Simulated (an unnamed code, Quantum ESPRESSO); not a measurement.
# GaN (P6_3mc): zone-centre phonons, part 3 of 4

Wanted: the vibrations of GaN (P6_3mc) at Γ, by two programs.

Quantum ESPRESSO 7.5; DFT LDA, scalar-relativistic, plane waves, JTH PAW pseudopotentials.

So far. Step 5 (Zone-centre response): The acoustic modes at Γ come out as far as 2.9 cm⁻¹ from zero, where they should vanish, a small numerical error; the Born charges miss their sum rule by 0.018 e, which is good. Step 6 (Zone-centre analysis): The rule moves no optical mode by more than 0.1 cm⁻¹. The relaxed cell has a = 3.153, c = 5.141 Å (conventional setting).

The database entry behind the starting cell differs from later determinations by our own check (about 0.3 % short, ideal inner coordinate), so it need not match the best structure at ambient conditions.

## (8) Sum rules set otherwise (asr simple)

The rule can be imposed in more than one way; the choices should agree where the raw error is small.

File dynmat.in:

```
&input
   fildyn = 'g.dyn'
   asr = 'simple'
   fileig = 'dynmat.eig'
   lperm = .true.
/
```

Launch:

```console
dynmat.x -in dynmat.in > dynmat.out
```

The log of the run:

```text
[banner, memory and clock lines left out]
Program DYNMAT v.7.5

     Reading Dynamical Matrix from file g.dyn
     ...Force constants read
     ...epsilon and Z* read
     A direction for q was not specified:TO-LO splitting will be absent

     Polarizability (A^3 units)
     multiply by 0.390128 for Clausius-Mossotti correction
        16.338044    0.000000    0.000000
        -0.000000   16.338044    0.000000
         0.000000    0.000000   16.872668

     IR activities are in (D/A)^2/amu units

# mode   [cm-1]    [THz]      IR
    1     -0.00   -0.0000    0.0000
    2     -0.00   -0.0000    0.0000
    3      0.00    0.0000    0.0000
    4    139.70    4.1881    0.0000
    5    139.70    4.1881    0.0000
    6    336.45   10.0865    0.0000
    7    538.28   16.1373   29.2346
    8    560.21   16.7947   26.4125
    9    560.21   16.7947   26.4125
   10    569.74   17.0803    0.0000
   11    569.74   17.0803    0.0000
   12    698.70   20.9466    0.0000

Electronic dielectric permittivity tensor (relative, adimensional)
         5.639174    0.000000    0.000000
        -0.000000    5.639174    0.000000
         0.000000    0.000000    5.790980

 ... with zone-center polar mode contributions
         9.695127   -0.000000    0.000000
        -0.000000    9.695127   -0.000000
         0.000000   -0.000000   10.653494

44 [cm-1]
[end of the log left out, with the tail of the file of modes that dynmat.x writes under the same name]
```

Zone-centre frequencies as printed; negative means imaginary. Modes:

```
mode  frequency (cm⁻¹)
   1                 0
   2                 0
   3                 0
   4             139.7
   5             139.7
   6             336.4
   7             538.3
   8             560.2
   9             560.2
  10             569.7
  11             569.7
  12             698.7
```

Against the first rule no mode moves by more than 0.1 cm⁻¹.

## (9) Modes along a direction of q (1 0 0)

A longitudinal polar mode sets up a macroscopic field that stiffens it; the term hangs on the direction from which q goes to zero.

File dynmat.in:

```
&input
   fildyn = 'g.dyn'
   asr = 'crystal'
   fileig = 'dynmat.eig'
   q(1) = 1.0
   q(2) = 0.0
   q(3) = 0.0
/
```

Launch:

```console
dynmat.x -in dynmat.in > dynmat.out
```

The log of the run:

```text
[banner, memory and clock lines left out]
Program DYNMAT v.7.5

     Reading Dynamical Matrix from file g.dyn
     ...Force constants read
     ...epsilon and Z* read
     Acoustic Sum Rule: || Z*(ASR) - Z*(orig)|| =    1.386061E-02
     Acoustic Sum Rule: ||dyn(ASR) - dyn(orig)||=    4.642397E-05

     Polarizability (A^3 units)
     multiply by 0.390128 for Clausius-Mossotti correction
        16.338044    0.000000    0.000000
        -0.000000   16.338044    0.000000
         0.000000    0.000000   16.872668

     IR activities are in (D/A)^2/amu units

# mode   [cm-1]    [THz]      IR
    1     -0.00   -0.0000    0.0000
    2     -0.00   -0.0000    0.0000
    3      0.00    0.0000    0.0000
    4    139.72    4.1887    0.0000
    5    139.72    4.1887    0.0000
    6    336.46   10.0868    0.0000
    7    538.30   16.1377   29.2346
    8    560.22   16.7949   26.4125
    9    569.74   17.0803    0.0000
   10    569.74   17.0803    0.0000
   11    698.72   20.9471    0.0000
   12    734.55   22.0213   26.4125

[end of the log left out, with the tail of the file of modes that dynmat.x writes under the same name]
```

Read from the output:

```
highest mode moved by the LO-TO term : 734.5 cm⁻¹
```

Zone-centre frequencies as printed; negative means imaginary. Modes:

| mode | frequency (cm⁻¹) |
| --- | --- |
| 1 | 0 |
| 2 | 0 |
| 3 | 0 |
| 4 | 139.7 |
| 5 | 139.7 |
| 6 | 336.5 |
| 7 | 538.3 |
| 8 | 560.2 |
| 9 | 569.7 |
| 10 | 569.7 |
| 11 | 698.7 |
| 12 | 734.5 |

The field moves one mode, from 560 to 734 cm⁻¹; the others stay.

## (10) Modes along a direction of q (0 0 1)

File dynmat.in:

```
&input
   fildyn = 'g.dyn'
   asr = 'crystal'
   fileig = 'dynmat.eig'
   q(1) = 0.0
   q(2) = 0.0
   q(3) = 1.0
/
```

Launch:

```console
dynmat.x -in dynmat.in > dynmat.out
```

The log of the run:

```text
[banner, memory and clock lines left out]
Program DYNMAT v.7.5

     Reading Dynamical Matrix from file g.dyn
     ...Force constants read
     ...epsilon and Z* read
     Acoustic Sum Rule: || Z*(ASR) - Z*(orig)|| =    1.386061E-02
     Acoustic Sum Rule: ||dyn(ASR) - dyn(orig)||=    4.642397E-05

     Polarizability (A^3 units)
     multiply by 0.390128 for Clausius-Mossotti correction
        16.338044    0.000000    0.000000
        -0.000000   16.338044    0.000000
         0.000000    0.000000   16.872668

     IR activities are in (D/A)^2/amu units

# mode   [cm-1]    [THz]      IR
    1     -0.00   -0.0000    0.0000
    2     -0.00   -0.0000    0.0000
    3      0.00    0.0000    0.0000
    4    139.72    4.1887    0.0000
    5    139.72    4.1887    0.0000
    6    336.46   10.0868    0.0000
    7    560.22   16.7949   26.4125
    8    560.22   16.7949   26.4125
    9    569.74   17.0803    0.0000
   10    569.74   17.0803    0.0000
   11    698.72   20.9471    0.0000
   12    730.11   21.8881   29.2346

[end of the log left out, with the tail of the file of modes that dynmat.x writes under the same name]
```

Numbers from this step:

- highest mode moved by the LO-TO term: 730.1 cm⁻¹

Zone-centre frequencies as printed; negative means imaginary. Modes:

| mode | frequency (cm⁻¹) |
| --- | --- |
| 1 | 0 |
| 2 | 0 |
| 3 | 0 |
| 4 | 139.7 |
| 5 | 139.7 |
| 6 | 336.5 |
| 7 | 560.2 |
| 8 | 560.2 |
| 9 | 569.7 |
| 10 | 569.7 |
| 11 | 698.7 |
| 12 | 730.1 |

The field moves one mode, from 538 to 730 cm⁻¹; the others stay.

## (11) The LO-TO splitting (1 1 1)

File dynmat.in:

```
&input
   fildyn = 'g.dyn'
   asr = 'crystal'
   fileig = 'dynmat.eig'
   q(1) = 1.0
   q(2) = 1.0
   q(3) = 1.0
/
```

Launch:

```console
dynmat.x -in dynmat.in > dynmat.out
```

The log of the run:

```text
[banners, grids, parts of the stress and lines that vanish by symmetry left out]
[banner, memory and clock lines left out]
Program DYNMAT v.7.5

     Reading Dynamical Matrix from file g.dyn
     ...Force constants read
     ...epsilon and Z* read
     Acoustic Sum Rule: || Z*(ASR) - Z*(orig)|| =    1.386061E-02
     Acoustic Sum Rule: ||dyn(ASR) - dyn(orig)||=    4.642397E-05

     Polarizability (A^3 units)
     multiply by 0.390128 for Clausius-Mossotti correction
        16.338044    0.000000    0.000000
        -0.000000   16.338044    0.000000
         0.000000    0.000000   16.872668

     IR activities are in (D/A)^2/amu units

# mode   [cm-1]    [THz]      IR
    1     -0.00   -0.0000    0.0000
    2      0.00    0.0000    0.0000
[...]
11    698.72   20.9471    0.0000
   12    733.15   21.9792   27.2898

[end of the log left out, with the tail of the file of modes that dynmat.x writes under the same name]
```

Read from the output:

| Item | Value |
| --- | --- |
| highest mode moved by the LO-TO term | 733.1 cm⁻¹ |

Zone-centre frequencies as printed; negative means imaginary. Modes:

| mode | frequency (cm⁻¹) |
| --- | --- |
| 1 | 0 |
| 2 | 0 |
| 3 | 0 |
| 4 | 139.7 |
| 5 | 139.7 |
| 6 | 336.5 |
| 7 | 545.7 |
| 8 | 560.2 |
| 9 | 569.7 |
| 10 | 569.7 |
| 11 | 698.7 |
| 12 | 733.1 |

The field moves 2 modes; the highest of them now lies at 733 cm⁻¹, where the highest that moved away lay at 560.

## (12) The same in the unnamed code

The same cell goes through another code, with its own cutoff. The potentials differ. Its k mesh is centred on Γ.

This step: DFT LDA, scalar-relativistic, plane waves, PseudoDojo norm-conserving pseudopotentials (unnamed code).

File input.yaml:

```yaml
crystal:
  lattice:
    - [3.1529034889, 0.0, 0.0]
    - [-1.5764517445, 2.7304945171, 0.0]
    - [0.0, 0.0, 5.140641243]
  atoms:
    - { symbol: Ga, position: [0.3333333333, 0.6666666667, -0.0006922875] }
    - { symbol: Ga, position: [0.6666666667, 0.3333333333, 0.4993077125] }
    - { symbol: "N", position: [0.3333333333, 0.6666666667, 0.3756922875] }
    - { symbol: "N", position: [0.6666666667, 0.3333333333, 0.8756922875] }
kpoints:
  mp_grid: { grid: [9, 9, 6] }
hamiltonian:
  xc: lda
  pseudopotentials: { kind: nc, accuracy: standard }
scf:
  occupations: { method: fixed }
output:
  eigenvalues: true
phonons:
  method: dfpt
  dielectric: true
  rigid_motions: translations
```

Launch:

```console
dft run input.yaml --threads 4 --pin off --max-ram 16384MiB --backend cpu --events-out ev --progress --plain --runs-dir out
```

The log of the run:

```text
Engine: dft, aarch64-unknown-linux-gnu
Pseudopotentials: kind: nc
Pseudopotential: Ga, nc, valence charge 13, recommended cutoff 1088.45545 eV (normal), Ga.nc.paw (PseudoDojo's, or run here from an input of PseudoDojo's; its table is named by hamiltonian.pseudopotentials.accuracy)
Pseudopotential: N, nc, valence charge 5, recommended cutoff 1142.878222 eV (normal), N.nc.paw (PseudoDojo's, or run here from an input of PseudoDojo's; its table is named by hamiltonian.pseudopotentials.accuracy)
Functional definition: SPW92
  exchange = slater_x
  correlation = pw_c
Crystal: 4 atoms, lattice volume = 44.256 Å³
Basis set: ecut = 1142.878222 eV, 3899 PW (Γ), exchange–correlation on 72×72×120 points (8 copies of the dense FFT grid, shifted against one another)
Bands: 22, of which v1, the nominal top of the filled ones, is band 18 counted from 1 (17 counted from 0)
Symmetry: 12 space group operations
k-points: 140 of 486 (irreducible under 2 space group operations, time reversal used)
Non-local potential: Ga, projectors of the file, l = 0: 2, l = 1: 2, l = 2: 2
Non-local potential: N, projectors of the file, l = 0: 2, l = 1: 2
Initial density: superposition of atomic densities (chi_scale 0.1, normalization cell, long waves kept (reshape's long-wave potential 0.00 eV rms))
Initial wavefunctions: pseudopotential atomic-orbital guess
Functional: x = slater, c = lda
SCF iter   1: F=—  HF=-4723.788883 eV  |F-HF|=—  |Δ(HF+E_count)|=         —  Δρ=9.25e-2  dr2=4.19e0  ethr=3.10e-3  ⟨swp⟩=5.7  Hψ=12895  notcnv=0  defer=264
preconditioner: auto → Resta (q_TF=auto, 2.636 Å⁻¹)  ε∞=4.9  [insulator: Δε(μ)=2.989 eV  Ē_g=17.016 eV  n_scr=22 (ndim 8)  ℏωp=33.5 eV  f_vac=0.000  ε∞_Penn≈4.9]
SCF iter   2: F=—  HF=-4722.659187 eV  |F-HF|=—  |Δ(HF+E_count)|=    1.13e0  Δρ=3.44e-2  dr2=3.96e-1  ethr=3.10e-3  ⟨swp⟩=2.0  Hψ=6530  notcnv=0  defer=246
SCF iter   3: F=—  HF=-4722.558466 eV  |F-HF|=—  |Δ(HF+E_count)|=   1.01e-1  Δρ=1.55e-2  dr2=8.60e-2  ethr=1.10e-3  ⟨swp⟩=2.0  Hψ=3368  notcnv=0  defer=277
SCF iter   4: F=—  HF=-4722.536009 eV  |F-HF|=—  |Δ(HF+E_count)|=   2.25e-2  Δρ=2.07e-3  dr2=1.30e-3  ethr=2.39e-4  ⟨swp⟩=2.5  Hψ=4704  notcnv=0  defer=277
SCF iter   5: F=—  HF=-4722.536318 eV  |F-HF|=—  |Δ(HF+E_count)|=   3.09e-4  Δρ=3.94e-4  dr2=5.02e-5  ethr=3.61e-6  ⟨swp⟩=2.6  Hψ=4699  notcnv=0  defer=277
SCF iter   6: F=—  HF=-4722.536337 eV  |F-HF|=—  |Δ(HF+E_count)|=   1.96e-5  Δρ=5.42e-5  dr2=7.82e-7  ethr=1.40e-7  ⟨swp⟩=2.4  Hψ=5073  notcnv=0  defer=4
SCF iter   7: F=—  HF=-4722.536429 eV  |F-HF|=—  |Δ(HF+E_count)|=   9.19e-5  Δρ=1.20e-5  dr2=4.40e-8  ethr=2.17e-9  ⟨swp⟩=2.3  Hψ=5295  notcnv=0
SCF iter   8: F=—  HF=-4722.536429 eV  |F-HF|=—  |Δ(HF+E_count)|=   7.62e-9  Δρ=1.75e-6  dr2=7.69e-10  ethr=1.22e-10  ⟨swp⟩=2.7  Hψ=5434  notcnv=0
SCF iter   9: F=-4722.536429 eV  HF=-4722.536429 eV  |F-HF|=4.18e-11  |Δ(HF+E_count)|=  7.28e-12  Δρ=5.46e-7  dr2=6.55e-11  ethr=1.00e-12  ⟨swp⟩=9.0  Hψ=20969  notcnv=0
SCF 1 converged in 9 iterations: F = -4722.536429 eV  dr2 = 6.55e-11
NSCF: frozen V_eff on 4 k-points
DFPT response loops at Γ: preconditioner auto → Resta (q_TF=auto, 2.636 Å⁻¹)  ε∞=5.3 (no band partly filled); β = 1.00, the filter's whole step (`scf.mixing.beta` (0.50) is not read by the response loops at its default; to damp them type it under 1.00, their step now; it binds the ground state too); Broyden in place of MSR1
── the response to a field inside a basis, on 10×10×6 k-points: an SCF that follows is theirs, and a resumed run solves both again ──
Bands: 19, of which v1, the nominal top of the filled ones, is band 18 counted from 1 (17 counted from 0)
k-points: 90 of 600 (irreducible under 4 space group operations, time reversal used)
Initial density: handed on by an earlier stage of this run
Initial wavefunctions: pseudopotential atomic-orbital guess (no wavefunctions were taken with the density)
Eigensolver: Dense (90 Hₖ)
SCF iter   1: F=—  HF=-4722.521989 eV  |F-HF|=—  |Δ(HF+E_count)|=         —  Δρ=1.69e-4  dr2=1.37e-6  ethr=1.00e-1
preconditioner: auto → Resta (q_TF=auto, 2.636 Å⁻¹)  ε∞=5.9  [insulator: Δε(μ)=2.601 eV  Ē_g=15.058 eV  n_scr=22 (ndim 8)  ℏωp=33.5 eV  f_vac=0.006  ε∞_Penn≈5.9]
SCF iter   2: F=—  HF=-4722.521990 eV  |F-HF|=—  |Δ(HF+E_count)|=   8.30e-7  Δρ=8.41e-5  dr2=3.28e-7  ethr=3.80e-9
SCF iter   3: F=-4722.521990 eV  HF=-4722.521990 eV  |F-HF|=4.11e-10  |Δ(HF+E_count)|=   3.66e-7  Δρ=7.38e-6  dr2=1.07e-8  ethr=9.11e-10
SCF 1 converged in 3 iterations: F = -4722.521990 eV  dr2 = 1.07e-8
DFPT response loops at Γ: preconditioner auto → Resta (q_TF=auto, 2.636 Å⁻¹)  ε∞=4.8 (no band partly filled); β = 1.00, the filter's whole step (`scf.mixing.beta` (0.50) is not read by the response loops at its default; to damp them type it under 1.00, their step now; it binds the ground state too); Broyden in place of MSR1
WARN: field response: ε∞ stands inside a basis, on 10×10×6 points; the force constants stand on the 9×9×6 k-mesh, whose period is 12.03 times the interband length at k = (0.0000, 0.0000, 0.0000), direct gap 2.163 eV, under 14: take them and everything formed from them as unconverged, and compare with a denser kpoints.mp_grid
SCF converged after 9 iterations
Free energy (F): -4722.536429 eV
Harris-Foulkes:  -4722.536429 eV  (|F-HF|=4.18e-11)
Internal energy: -4722.536429 eV  (E = F + TS)
E sigma→0 (E₀):  -4722.536429 eV
Fermi energy:    10.793180 eV
--- Per-component energies (eV) ---
  E_band       = 24.465293
  E_kinetic    = 3810.187094
  E_local      = -3066.145157  (includes V_loc(G=0)·N_el)
  E_nonlocal   = -2140.812653
  E_hartree    = 1170.736546
  E_xc         = -1289.147380
  E_vxc        = -920.236955  (∫ρ·V_xc dr)
  E_ewald      = -3207.354880
  E_smearing   = -0.000000  (= −TS)
  E_closure    = 0.000000  (closes the sum)
  Σ components = -4722.536429   (vs F -4722.536429, Δ=0.00e0)
--- Band table (eV; the first three rows and the last of 140) ---
  k-point 0: bands = [... 14 lower, 9.7133, 10.7403, 10.7932, 10.7932, 12.9560, 15.1929, 20.0154, 20.7331]
  k-point 1: bands = [... 14 lower, 9.7822, 9.9541, 10.7174, 10.7174, 13.5996, 15.2496, 19.8234, 20.7668]
  k-point 2: bands = [... 14 lower, 9.9729, 9.9729, 10.5129, 10.5129, 14.5743, 15.3468, 19.4216, 19.8455]
  k-point 139: bands = [... 14 lower, 7.7101, 7.7101, 8.9492, 8.9492, 16.5831, 16.5831, 18.8819, 18.8819]
--- Phonons (Γ-DFPT): 4 representative perturbations + reference, on 140 of 486 k-points (Σ response iterations 12) ---
  k mesh reduced under 2 symmetry operations, with k and −k counted as one. Each operation leaves every solved perturbation unchanged. A smaller set is not considered because the run solves the response to a homogeneous field
  ASR residual: 2.595e-4 → 0.000e0 eV/Å²; symmetrization residual: 2.618e-5 eV/Å²
  ASR residual per site (eV/Å²): 2.36e-4 2.36e-4 2.59e-4 2.59e-4
  Γ frequencies (cm⁻¹): 0.00 0.00 0.00 140.29 140.29 335.37 537.33 559.22 559.22 567.73 567.73 697.69
  ε∞ (high-frequency dielectric tensor):
        5.632878     0.000000     0.000000
        0.000000     5.632878     0.000000
        0.000000     0.000000     5.806327
  ε⁰ (static dielectric tensor: ions relaxed, cell fixed):
        9.758372     0.000000     0.000000
        0.000000     9.758372     0.000000
        0.000000     0.000000    10.747301
  ε⁰ − ε∞ (ionic part):
        4.125493     0.000000    -0.000000
        0.000000     4.125493     0.000000
       -0.000000     0.000000     4.940974
  softest optical mode at Γ: 140.29 cm⁻¹; the repairs (sum rule, projections) moved no ω² at Γ by more than (3.34 cm⁻¹)²
  Born effective charges Z* (e; rows j = field, columns β = displacement):
    site 0:
         2.60137    0.00000    0.00000
         0.00000    2.60137    0.00000
         0.00000   -0.00000    2.73542
    site 1:
         2.60137    0.00000   -0.00000
         0.00000    2.60137   -0.00000
        -0.00000   -0.00000    2.73542
    site 2:
        -2.60137   -0.00000    0.00000
        -0.00000   -2.60137    0.00000
         0.00000    0.00000   -2.73542
    site 3:
        -2.60137   -0.00000    0.00000
        -0.00000   -2.60137   -0.00000
         0.00000    0.00000   -2.73542
  Z* charge neutrality: 3.096e-3 e pre-enforcement
  solved inside a basis spanned on kpoints, on 10×10×6 k-points, its susceptibility summed on 18×18×10: ε∞ is read to err by 1.6e-2, Z* by 2.0e-2 e (field_mesh: kpoints solves on kpoints); Z* is corrected for what the basis lacks
  optical modes at Γ without the LO–TO term, one row a degenerate level:
      ω (cm⁻¹)  modes    IR ((D/Å)²/amu)
        140.29      2             0.0000
        335.37      1             0.0000
        537.33      1            29.6006
        559.22      2            53.5409
        567.73      2             0.0000
        697.69      1             0.0000
  optical modes at Γ + LO–TO along q̂ = [1.0000, 0.0000, 0.0000]:
      ω (cm⁻¹)  modes    IR ((D/Å)²/amu)
        140.29      2             0.0000
        335.37      1             0.0000
        537.33      1            29.6006
        559.22      1            26.7705
        567.73      2             0.0000
        697.69      1             0.0000
        736.05      1            26.7705
  optical modes at Γ + LO–TO along q̂ = [0.0000, 1.0000, 0.0000]:
      ω (cm⁻¹)  modes    IR ((D/Å)²/amu)
        140.29      2             0.0000
        335.37      1             0.0000
        537.33      1            29.6006
        559.22      1            26.7705
        567.73      2             0.0000
        697.69      1             0.0000
        736.05      1            26.7705
  optical modes at Γ + LO–TO along q̂ = [0.0000, 0.0000, 1.0000]:
      ω (cm⁻¹)  modes    IR ((D/Å)²/amu)
        140.29      2             0.0000
        335.37      1             0.0000
        559.22      2            53.5409
        567.73      2             0.0000
        697.69      1             0.0000
        731.03      1            29.6006
```

Run time: 2.6 min. Hardware: 4 threads; peak memory 2.2 GiB; 9.8 min of CPU time.

Read from the output:

| Quantity | Value |
| --- | --- |
| gap on the k-mesh | 2.163 eV |
| sum-rule residual before enforcement | 2.59e-4 eV/Å² |
| miss of the charge sum rule | 0.003096 e |
| estimated error of the dielectric tensor | 0.01571 |
| estimated error of the Born charges | 0.02030 e |
| highest optical zone-centre mode (no LO-TO term) | 697.7 cm⁻¹ |
| lowest optical zone-centre mode | 140.3 cm⁻¹ |
| mean high-frequency dielectric constant | 5.691 |
| largest Born charge in size (third of the trace) | 2.646 e |
| mean static dielectric constant | 10.09 |
| highest mode moved by the LO-TO term | 736.0 cm⁻¹ |

Transverse modes. Lines of the infrared spectrum (strongest = 100):

| position (cm⁻¹) | label | IR intensity ((D/Å)²/amu), degenerate modes summed, relative |
| --- | --- | --- |
| 140 | E2 | 0.0 |
| 335 | B1 | 0.0 |
| 537 | A1 | 55 |
| 559 | E1 | 100 |
| 568 | E2 | 0.0 |
| 698 | B1 | 0.0 |

The log warns that the force constants on this k mesh are to be taken as unconverged.

## (13) Side by side: QE JTH and the unnamed code, PseudoDojo

Worked out from the results:

```
root-mean-square difference : 1.24 cm⁻¹
largest difference          : 2.01 cm⁻¹
```

Frequencies side by side, by row:

```
q (reciprocal lattice)  mode  QE JTH (cm⁻¹)  unnamed, PseudoDojo (cm⁻¹)
                 0 0 0     1              0                          0
                 0 0 0     2              0                          0
                 0 0 0     3              0                          0
                 0 0 0     4          139.7                      140.3
                 0 0 0     5          139.7                      140.3
                 0 0 0     6          336.5                      335.4
                 0 0 0     7          538.3                      537.3
                 0 0 0     8          560.2                      559.2
                 0 0 0     9          560.2                      559.2
                 0 0 0    10          569.7                      567.7
                 0 0 0    11          569.7                      567.7
                 0 0 0    12          698.7                      697.7
```

The two runs side by side. Further quantities:

| quantity | QE JTH | unnamed code, PseudoDojo |
| --- | --- | --- |
| mean ε∞ | 5.69 | 5.691 |
| largest Born charge in size (e; the first before, the second after the charge sum rule) | 2.633 | 2.646 |
| summed IR intensity ((D/Å)²/amu) | 82.06 | 83.14 |

At the zone centre the largest difference (acoustic modes at Γ apart) is 0.3 % of the highest mode.

(Continued in part 4 of 4.)

[Host names and launcher messages were left out of these logs when they were recorded.]

[Logs are printed without paths, hosts, clocks, repeated set-up lines and the standing remarks that a program may print on its own settings, such as how far it seeks lower states.]

[Hosts, paths, dates, database ids (printed as entryN), source tags and the programs' standing remarks are cut or masked in the printed files.]
